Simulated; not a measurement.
# Quasiparticle gap of In2S3 (Imm2)

How far does one-shot GW move the LDA gap of In2S3 (Imm2)?

Program: an electronic-structure code. Level of theory: LDA, then G0W0 on it, plane waves, PAW. Results are calculated unless marked as measured.

Report form: the programs' logs are mostly left out.

## Step 1: Starting point

Symmetry: Imm2, No. 44, orthorhombic system. Conventional cell: a = 3.969 Å, b = 12.086 Å, c = 5.585 Å, α = 90.00°, β = 90.00°, γ = 90.00°. Nearest to In lie 4 S at 2.39 to 2.52 Å. Nearest to S lie 3 In at 2.51 to 2.52 Å. Nearest to S lie 2 In at 2.39 Å. Farther neighbours and most contacts between anions are not listed.

The cell and positions are those that the Materials Project relaxed with its own functionals (PBE, PBE+U or r2SCAN), kept fixed.

The logs state that the PAW files were generated under PBE.

## Step 2: Bands along the symmetry lines

Levels along a band path and on the mesh show where this functional puts the band edges.

This step: DFT, LDA, plane waves, PAW; PAW set soft_1.

File input.yaml:

```yaml
crystal:
  lattice:
    - [-1.984383, 6.04316297, 2.79250246]
    - [1.984383, -6.04316297, 2.79250246]
    - [1.984383, 6.04316297, -2.79250246]
  atoms:
    - { symbol: In, position: [0.8347406, 0.99162093, 0.84311967] }
    - { symbol: In, position: [0.14850126, 0.99162093, 0.15688033] }
    - { symbol: S, position: [0.10597994, 0.76854349, 0.33743646] }
    - { symbol: S, position: [0.43110704, 0.76854349, 0.66256354] }
    - { symbol: S, position: [0.72967216, 0.72967216, 0.0] }
kpoints:
  mp_grid: { grid: [8, 8, 8] }
  band_path:
    path:
      - [[0.0, 0.0, 0.0], [0.5, -0.5, 0.5], [0.27695643, -0.27695643, 0.72304357]]
      - [[-0.27695643, 0.27695643, 0.27695643], [0.0, 0.0, 0.0], [0.30338245, 0.30338245, -0.30338245]]
      - [[0.69661755, -0.30338245, 0.30338245], [0.5, -0.5, 0.5]]
      - [[0.0, 0.0, 0.0], [0.0, 0.5, 0.0], [0.25, 0.25, 0.25], [0.5, 0.0, 0.0], [0.0, 0.0, 0.0], [0.0, 0.0, 0.5], [0.25, 0.25, 0.25]]
    npoints: 10
hamiltonian:
  xc: lda
  pseudopotentials: { kind: paw, paw: { folder: soft_1 }, xc_functional: pbe }
scf:
  occupations: { method: fermi_dirac, width: 0.02 }
  n_extra_bands: 5
output:
  eigenvalues: true
  write_density: true
  write_potential: true
  elf: true
  volumetric_format: npy
```

Started as:

```sh
dft run input.yaml --threads 2 --pin off --max-ram 73728MiB --backend cuda --events-out ev --progress --plain --runs-dir out --devices 1 --max-vram 13GiB
```

The job ended after 13 s (1 × NVIDIA H100 80GB HBM3 (shared by 6 runs) with 2 threads of AMD EPYC 7R13 (Zen 3), shared host; peak memory 1 GiB).

Numbers from this step:

```yaml
filled_bands: 22
gap: 0.6203 eV
valence_top_at: X
conduction_bottom_at: Γ
least_direct_gap: 0.6902 eV
```

Over mesh and path the gap is 0.620 eV, from k = (0.500, -0.500, 0.500) to k = Γ. The least direct gap found is 0.690 eV, at k = Γ.

The electronic bands at the labelled points (eV, zero at the top of the highest nominally filled band):

| point | band 19 | band 20 | band 21 | band 22 | band 23 | band 24 | band 25 | band 26 |
| --- | --- | --- | --- | --- | --- | --- | --- | --- |
| Γ | -1.84 | -0.87 | -0.78 | -0.07 | 0.62 | 2.75 | 4.10 | 4.39 |
| halfway | -1.72 | -1.67 | -1.08 | -0.04 | 1.32 | 2.55 | 3.18 | 4.74 |
| X | -1.81 | -1.80 | -1.63 | 0.00 | 1.91 | 2.25 | 2.31 | 4.44 |
| halfway | -2.30 | -1.83 | -1.75 | -0.63 | 2.45 | 2.55 | 3.38 | 3.46 |
| F0 | -2.28 | -2.07 | -1.57 | -1.39 | 2.51 | 2.77 | 2.79 | 3.03 |
| jump to Σ0 | -2.28 | -2.07 | -1.57 | -1.39 | 2.51 | 2.77 | 2.79 | 3.03 |
| halfway | -2.57 | -1.50 | -1.18 | -1.03 | 2.14 | 3.51 | 3.80 | 3.96 |
| Γ | -1.84 | -0.87 | -0.78 | -0.07 | 0.62 | 2.75 | 4.10 | 4.39 |
| halfway | -1.96 | -1.82 | -1.28 | -0.21 | 1.80 | 2.39 | 3.84 | 4.61 |
| Λ0 | -1.94 | -1.47 | -1.25 | -0.17 | 1.51 | 2.12 | 3.07 | 5.06 |
| jump to G0 | -1.94 | -1.47 | -1.25 | -0.17 | 1.51 | 2.12 | 3.07 | 5.06 |
| halfway | -1.71 | -1.59 | -1.38 | -0.05 | 1.64 | 2.14 | 2.54 | 4.62 |
| X | -1.81 | -1.80 | -1.63 | 0.00 | 1.91 | 2.25 | 2.31 | 4.44 |
| jump to Γ | -1.84 | -0.87 | -0.78 | -0.07 | 0.62 | 2.75 | 4.10 | 4.39 |
| halfway | -2.47 | -1.53 | -1.18 | -0.61 | 1.93 | 3.01 | 4.00 | 4.57 |
| R | -2.80 | -1.64 | -1.42 | -0.84 | 1.90 | 3.12 | 4.40 | 4.70 |
| halfway | -2.58 | -1.73 | -1.46 | -0.86 | 2.05 | 3.04 | 4.41 | 4.72 |
| W | -2.28 | -2.01 | -1.44 | -0.87 | 2.24 | 2.92 | 4.39 | 4.83 |
| halfway | -2.04 | -1.79 | -1.43 | -0.64 | 2.53 | 2.80 | 4.53 | 4.75 |
| S | -2.10 | -1.69 | -1.39 | -0.22 | 1.66 | 2.31 | 3.63 | 4.69 |
| halfway | -1.89 | -1.85 | -1.08 | -0.17 | 1.59 | 2.46 | 3.79 | 4.57 |
| Γ | -1.84 | -0.87 | -0.78 | -0.07 | 0.62 | 2.75 | 4.10 | 4.39 |
| halfway | -2.49 | -1.41 | -1.30 | -0.91 | 2.11 | 3.47 | 3.73 | 4.13 |
| T | -2.14 | -2.02 | -1.81 | -1.42 | 2.51 | 2.52 | 3.01 | 3.73 |
| halfway | -2.28 | -2.02 | -1.60 | -1.15 | 2.54 | 2.72 | 3.27 | 4.13 |
| W | -2.28 | -2.01 | -1.44 | -0.87 | 2.24 | 2.92 | 4.39 | 4.83 |

ELF in the bc plane of the conventional cell at fractional x = 0.000, with atoms of In and S within 0.2 Å of it. It is the smooth field of the valence electrons, not physical close to the nuclei.

Ten even steps from '0' (0.01) to '9' (0.91), each cell a mean:
```
6532000125899862001489987321001246
7752111248889995103799889622112477
4774222368635996104897348842223685
0486312478402896104895027862124772
2586211378756875102687568852114773
8885100257888752001468888641003788
9863000135676420000135676410001589
7631000002332100000012332100000146
2100000000010000000000110000000002
0000000000000000000000000000000000
0000011000000000000000000000100000
0001111110000000000000000011111100
0112222211000000000000000122222210
1122111221111000000001111121112221
3322000122456410000135653220001223
```
Columns run along b (12.1 Å), rows up along c (5.6 Å), edges of the conventional cell, whose origin can differ from the input's. Atoms in or near the plane, at fractional coordinates: In at (0.84, 0.99), In at (0.16, 0.99), S at (0.34, 0.77), S at (0.66, 0.77), S at (0.00, 0.73).

Electrostatic potential energy in the bc plane of the conventional cell at fractional x = 0.000, with atoms of In and S within 0.2 Å of it. With pseudopotentials it is smooth inside the atoms' cores, unlike the true potential.

Ten even steps from '0' (-36 eV) to '9' (11 eV), each cell a mean:
```
8862000268878999999998778730001588
5674211477423699999984226762113676
0267655785000389999850002786556740
1048888884010179999840101788888710
0058999986100489999861004899999720
1479999998655799999986557999999862
7899999999888999999998889999999987
9999999999999999999999999999999999
9999999999999999999999999999999999
9999999999999999999999999999999999
9999999999999999999999999999999999
9998888899999999999999999988888999
9987544789999999999999999875446889
9874101378999999999999999852002689
9862000168999999999999998730001489
```
Columns run along b (12.1 Å; values clipped at the 3rd and 97th percentile), rows up along c (5.6 Å), edges of the conventional cell, whose origin can differ from the input's. Atoms in or near the plane, at fractional coordinates: In at (0.84, 0.99), In at (0.16, 0.99), S at (0.34, 0.77), S at (0.66, 0.77), S at (0.00, 0.73).

## Step 3: One-shot GW

G0W0 replaces the xc potential by a self-energy built once from the orbitals of the start. Levels are corrected in the window of bands that the input names, at points of the mesh.

This step: G0W0 on LDA, plane waves, PAW; PAW set soft_1.

input.yaml, the sections that differ from step 2:

```yaml
kpoints:
  mp_grid: { grid: [6, 6, 6] }
scf:
  occupations: { method: fixed }
gw:
  n_empty_bands: 1060
  ecut_chi: 230.0
  qp_bands: [v2, c2]
  qp_kpoints: band_edges
  screening: { model: contour_deformation }
# crystal, hamiltonian: as in step 2
# output: removed
```

The job ended after 22 min (1 × NVIDIA H100 80GB HBM3 (shared by 6 runs) with 2 threads; peak memory 13 GiB).

This step gave:

```
bands summed                                    : 1082
RPA ε∞ on this mesh (eigenvalues)               : 5.857, 6.132, 7.145
plane waves in the screening matrix             : 1053
q-points in the mesh                            : 216
G0W0 gap over the corrected points              : 1.809 eV
k of the valence top                            : -0.5, -0.5, -0.5
k of the conduction bottom                      : 0, 0, 0
starting gap on the mesh                        : 0.6197 eV
Z at the valence top                            : 0.7169
Z at the conduction bottom                      : 0.7722
least direct G0W0 gap over the corrected points : 1.867 eV
```

Over 28 of 46 irreducible mesh points the G0W0 gap is 1.809 eV, from k = (-0.500, -0.500, -0.500) to k = Γ. The LDA gap of this run on the mesh is 0.620 eV. The two states that bound the G0W0 gap lie that far apart at the start, so the correction of the gap is 1.809 − 0.620 = +1.189 eV. The start of this run differs from the step before in mesh (8×8×8 and 6×6×6).

Labels follow the order of the start: v1 is the top filled band, c1 the lowest empty one; levels that stay degenerate share a row, the window can cut a multiplet, doubted levels are not marked in this list, bands outside the window were not corrected, and the list may be a part of the corrected levels. Levels before and after the correction, in eV, zero at the valence-band top of each column:

|  | conduction bottom | valence top |
| --- | --- | --- |
| Kohn-Sham | 0.62 | 0.00 |
| G0W0 | 1.81 | 0.00 |

|  | level | occupation | energy (eV) |
| --- | --- | --- | --- |
| Kohn-Sham | Γ v2 | 2 | -0.785 |
| Kohn-Sham | Γ v1 | 2 | -0.070 |
| Kohn-Sham | Γ c1 | 0 | 0.620 |
| Kohn-Sham | Γ c2 | 0 | 2.745 |
| Kohn-Sham | (-0.5 -0.5 -0.5) v2 | 2 | -1.627 |
| Kohn-Sham | (-0.5 -0.5 -0.5) v1 | 2 | 0.000 |
| Kohn-Sham | (-0.5 -0.5 -0.5) c1 | 0 | 1.913 |
| Kohn-Sham | (-0.5 -0.5 -0.5) c2 | 0 | 2.250 |
| G0W0 | Γ v2 | 2 | -0.690 |
| G0W0 | Γ v1 | 2 | -0.057 |
| G0W0 | Γ c1 | 0 | 1.809 |
| G0W0 | Γ c2 | 0 | 4.087 |
| G0W0 | (-0.5 -0.5 -0.5) v2 | 2 | -1.511 |
| G0W0 | (-0.5 -0.5 -0.5) v1 | 2 | 0.000 |
| G0W0 | (-0.5 -0.5 -0.5) c1 | 0 | 3.203 |
| G0W0 | (-0.5 -0.5 -0.5) c2 | 0 | 3.517 |

The parts of the quasiparticle energy for the two states that bound the G0W0 gap, in eV on the run's own scale (QP = start + Σx + Σc − Vxc, with Σc at the quasiparticle energy):

| edge | k | band | start | Σx | Σc | Vxc | Z | QP |
| --- | --- | --- | --- | --- | --- | --- | --- | --- |
| valence top | (-0.500, -0.500, -0.500) | 22 | 5.032 | −18.481 | 2.167 | −15.458 | 0.717 | 4.176 |
| conduction bottom | Γ | 23 | 5.652 | −10.014 | −3.438 | −13.784 | 0.772 | 5.985 |

## Step 4: Spin-orbit coupling in LDA

This run has two-component orbitals with spin-orbit coupling.

This step: DFT, LDA with spin-orbit coupling, plane waves, PAW; PAW set soft_1.

File input.yaml:

```yaml
crystal:
  lattice:
    - [-1.984383, 6.04316297, 2.79250246]
    - [1.984383, -6.04316297, 2.79250246]
    - [1.984383, 6.04316297, -2.79250246]
  atoms:
    - { symbol: In, position: [0.8347406, 0.99162093, 0.84311967] }
    - { symbol: In, position: [0.14850126, 0.99162093, 0.15688033] }
    - { symbol: S, position: [0.10597994, 0.76854349, 0.33743646] }
    - { symbol: S, position: [0.43110704, 0.76854349, 0.66256354] }
    - { symbol: S, position: [0.72967216, 0.72967216, 0.0] }
kpoints:
  mp_grid: { grid: [8, 8, 8] }
  band_path:
    path:
      - [0.0, 0.0, 0.0]
      - [0.5, -0.5, 0.5]
      - [0.27695643, -0.27695643, 0.72304357]
      - [-0.27695643, 0.27695643, 0.27695643]
      - [0.30338245, 0.30338245, -0.30338245]
      - [0.69661755, -0.30338245, 0.30338245]
      - [0.0, 0.5, 0.0]
      - [0.25, 0.25, 0.25]
    npoints: 1
hamiltonian:
  xc: lda
  pseudopotentials: { kind: paw_fr, paw: { folder: soft_1 }, xc_functional: pbe }
scf:
  occupations: { method: fermi_dirac, width: 0.02 }
  n_extra_bands: 10
magnetization:
  noncollinear: true
  spin_orbit: true
output:
  eigenvalues: true
```

It took 21 s on 1 × NVIDIA H100 80GB HBM3 (shared by 6 runs) with 2 threads; peak memory 1 GiB; 31 s of CPU time.

This step gave:

```yaml
gap: 0.6222 eV
valence_top_at: X
conduction_bottom_at: Γ
least_direct_gap: 0.6917 eV
```

Over mesh and listed points the gap is 0.622 eV, from k = (0.500, -0.500, 0.500) to k = Γ. The least direct gap found is 0.692 eV, at k = Γ. LDA+SOC against LDA: 0.622 − 0.620 = +0.002 eV, with the same mesh, set of files (read in its fully relativistic form for the spin-orbit run) and cutoff, and both edges at the same k points. The spin-orbit run sees mesh and listed points alone, so its gap is an upper bound: the coupling can move an edge off these points, the more so as this crystal has no centre of inversion, and the change over the zone, its sign included where it is small, is not known.

## Step 5: Side by side

Each gap is the least one over the points named; times are wall times on shared hosts, not benchmarks. A G0W0 time includes the run's own self-consistent start. Runs with listed points see these and the mesh alone, so an edge that moves elsewhere is missed. Rows marked * are further runs, not shown as steps, whose inputs differ from the G0W0 step on the same start in the columns given; solver thresholds can differ too. Rows marked ? have an edge level that the program doubts. Symmetry makes (0.500, -0.500, 0.500) and (-0.500, -0.500, -0.500) one point.

| level | mesh | files, cutoff | bands summed, screening | points | gap (eV) | valence top | conduction bottom | least direct gap (eV) | time |
| --- | --- | --- | --- | --- | --- | --- | --- | --- | --- |
| LDA | 8×8×8 | soft_1 PAW, 420 eV | - | mesh and path | 0.620 | (0.500, -0.500, 0.500) | Γ | 0.690 | 13 s |
| LDA+SOC | 8×8×8 | soft_1 PAW, 420 eV | - | mesh and listed points | 0.622 | (0.500, -0.500, 0.500) | Γ | 0.692 | 21 s |
| G0W0@LDA* | 6×6×6 | soft_1 PAW, 420 eV | 196, 69 eV | 28 of 46 irreducible mesh points | 1.757 | (-0.500, -0.500, -0.500) | Γ | 1.818 | 2 min |
| G0W0@LDA*? | 6×6×6 | soft_1 PAW, 420 eV | 515, 138 eV | 28 of 46 irreducible mesh points | 1.737 | (-0.500, -0.500, -0.500) | Γ | 1.800 | 7.5 min |
| G0W0@LDA | 6×6×6 | soft_1 PAW, 420 eV | 1082, 230 eV | 28 of 46 irreducible mesh points | 1.809 | (-0.500, -0.500, -0.500) | Γ | 1.867 | 22 min |
| G0W0@LDA*? | 4×4×4 | soft_1 PAW, 420 eV | 515, 138 eV | 10 of 18 irreducible mesh points | 1.666 | (-0.500, -0.500, -0.500) | Γ | 1.730 | 36 s |

## Step 6: Results

```
LDA gap over mesh and path                         : 0.620 eV, from k = (0.500, -0.500, 0.500) to k = Γ
G0W0@LDA gap over 28 of 46 irreducible mesh points : 1.809 eV, from k = (-0.500, -0.500, -0.500) to k = Γ
LDA+SOC gap over mesh and listed points            : 0.622 eV
GW settings                                        : 6×6×6 mesh, 1060 empty bands, screening to 230 eV, PAW set soft_1 files
known limits                                       : finite bands, screening cutoff and k mesh; no spin-orbit coupling in G0W0; d shells not analysed
```

Over 28 of 46 irreducible mesh points the G0W0 gap is 1.809 eV, from k = (-0.500, -0.500, -0.500) to k = Γ. The LDA gap of this run on the mesh is 0.620 eV. The two states that bound the G0W0 gap lie that far apart at the start, so the correction of the gap is 1.809 − 0.620 = +1.189 eV. The valence state moves by 4.176 − 5.032 = −0.856 eV and the conduction state by 5.985 − 5.652 = +0.333 eV, on the run's own scale; with 196 bands the edge states move by −0.375 and +0.763 eV, so the split between the edges depends on the bands and cutoff. Both edges that LDA shows over mesh and path lie at k points where levels were corrected. Levels at other points were not corrected, so a lower G0W0 gap elsewhere in the zone is not ruled out. From 196 bands and 69 eV to 1082 bands and 230 eV the gap moves by 1.809 − 1.757 = +0.052 eV (rung by rung 1.757, 1.737, 1.809 eV); bands and screening cutoff rise together, so their parts are not told apart. An edge row is in doubt in the run with 515 bands, so no limit is drawn and it is not known. With the 4×4×4 mesh in place of the 6×6×6 mesh and all else as in the G0W0@LDA row with 515 bands, the gap differs by 1.666 − 1.737 = −0.071 eV, and that of the start by 0.618 − 0.620 = −0.002 eV. The program doubts an edge level of G0W0@LDA with 515 bands (4×4×4, soft_1 PAW). The program doubts an edge level of G0W0@LDA with 515 bands (6×6×6, soft_1 PAW). LDA+SOC against LDA: 0.622 − 0.620 = +0.002 eV, with the same mesh, set of files (read in its fully relativistic form for the spin-orbit run) and cutoff, and both edges at the same k points. The spin-orbit run sees mesh and listed points alone, so its gap is an upper bound: the coupling can move an edge off these points, the more so as this crystal has no centre of inversion, and the change over the zone, its sign included where it is small, is not known. What spin-orbit coupling does to the G0W0 levels was not computed, so no sum with the G0W0 gap is formed. The G0W0 runs are scalar-relativistic. One-shot GW is known to converge slowly in bands for compounds with shallow d shells. The cell holds In; the filling of the d shell and its place against the gap were not analysed here. G0W0 is shown with one set of atomic data (soft_1 PAW), so the error from the files is not known here.

[Paths, hosts, dates, memory and timing lines, banners, echoed tables and standing remarks are left out of the program output.]

[Logs are printed without paths, hosts, clocks, repeated set-up lines and the standing remarks that a program may print on its own settings, such as how far it seeks lower states.]

[Runs of the session that timed out or met a known fault of the program may be left out.]

[Cells called generated may have been cut or substituted from an entry of the Crystallography Open Database or the Materials Project.]

[Hosts, paths, dates, database ids (printed as entryN), source tags and the programs' standing remarks are cut or masked in the printed files.]

[Where an RPA ε∞ is given, it is that of the G0W0 mesh and is not shown converged in it. Names of k-points follow the symmetry that the program found, which can be lower than the space group named. Band edges on a path are those of the sampled points; other points can move an edge, and change direct to indirect where valleys lie close.]

[Hybrid gaps are those of their k-mesh and are not shown converged in it.]
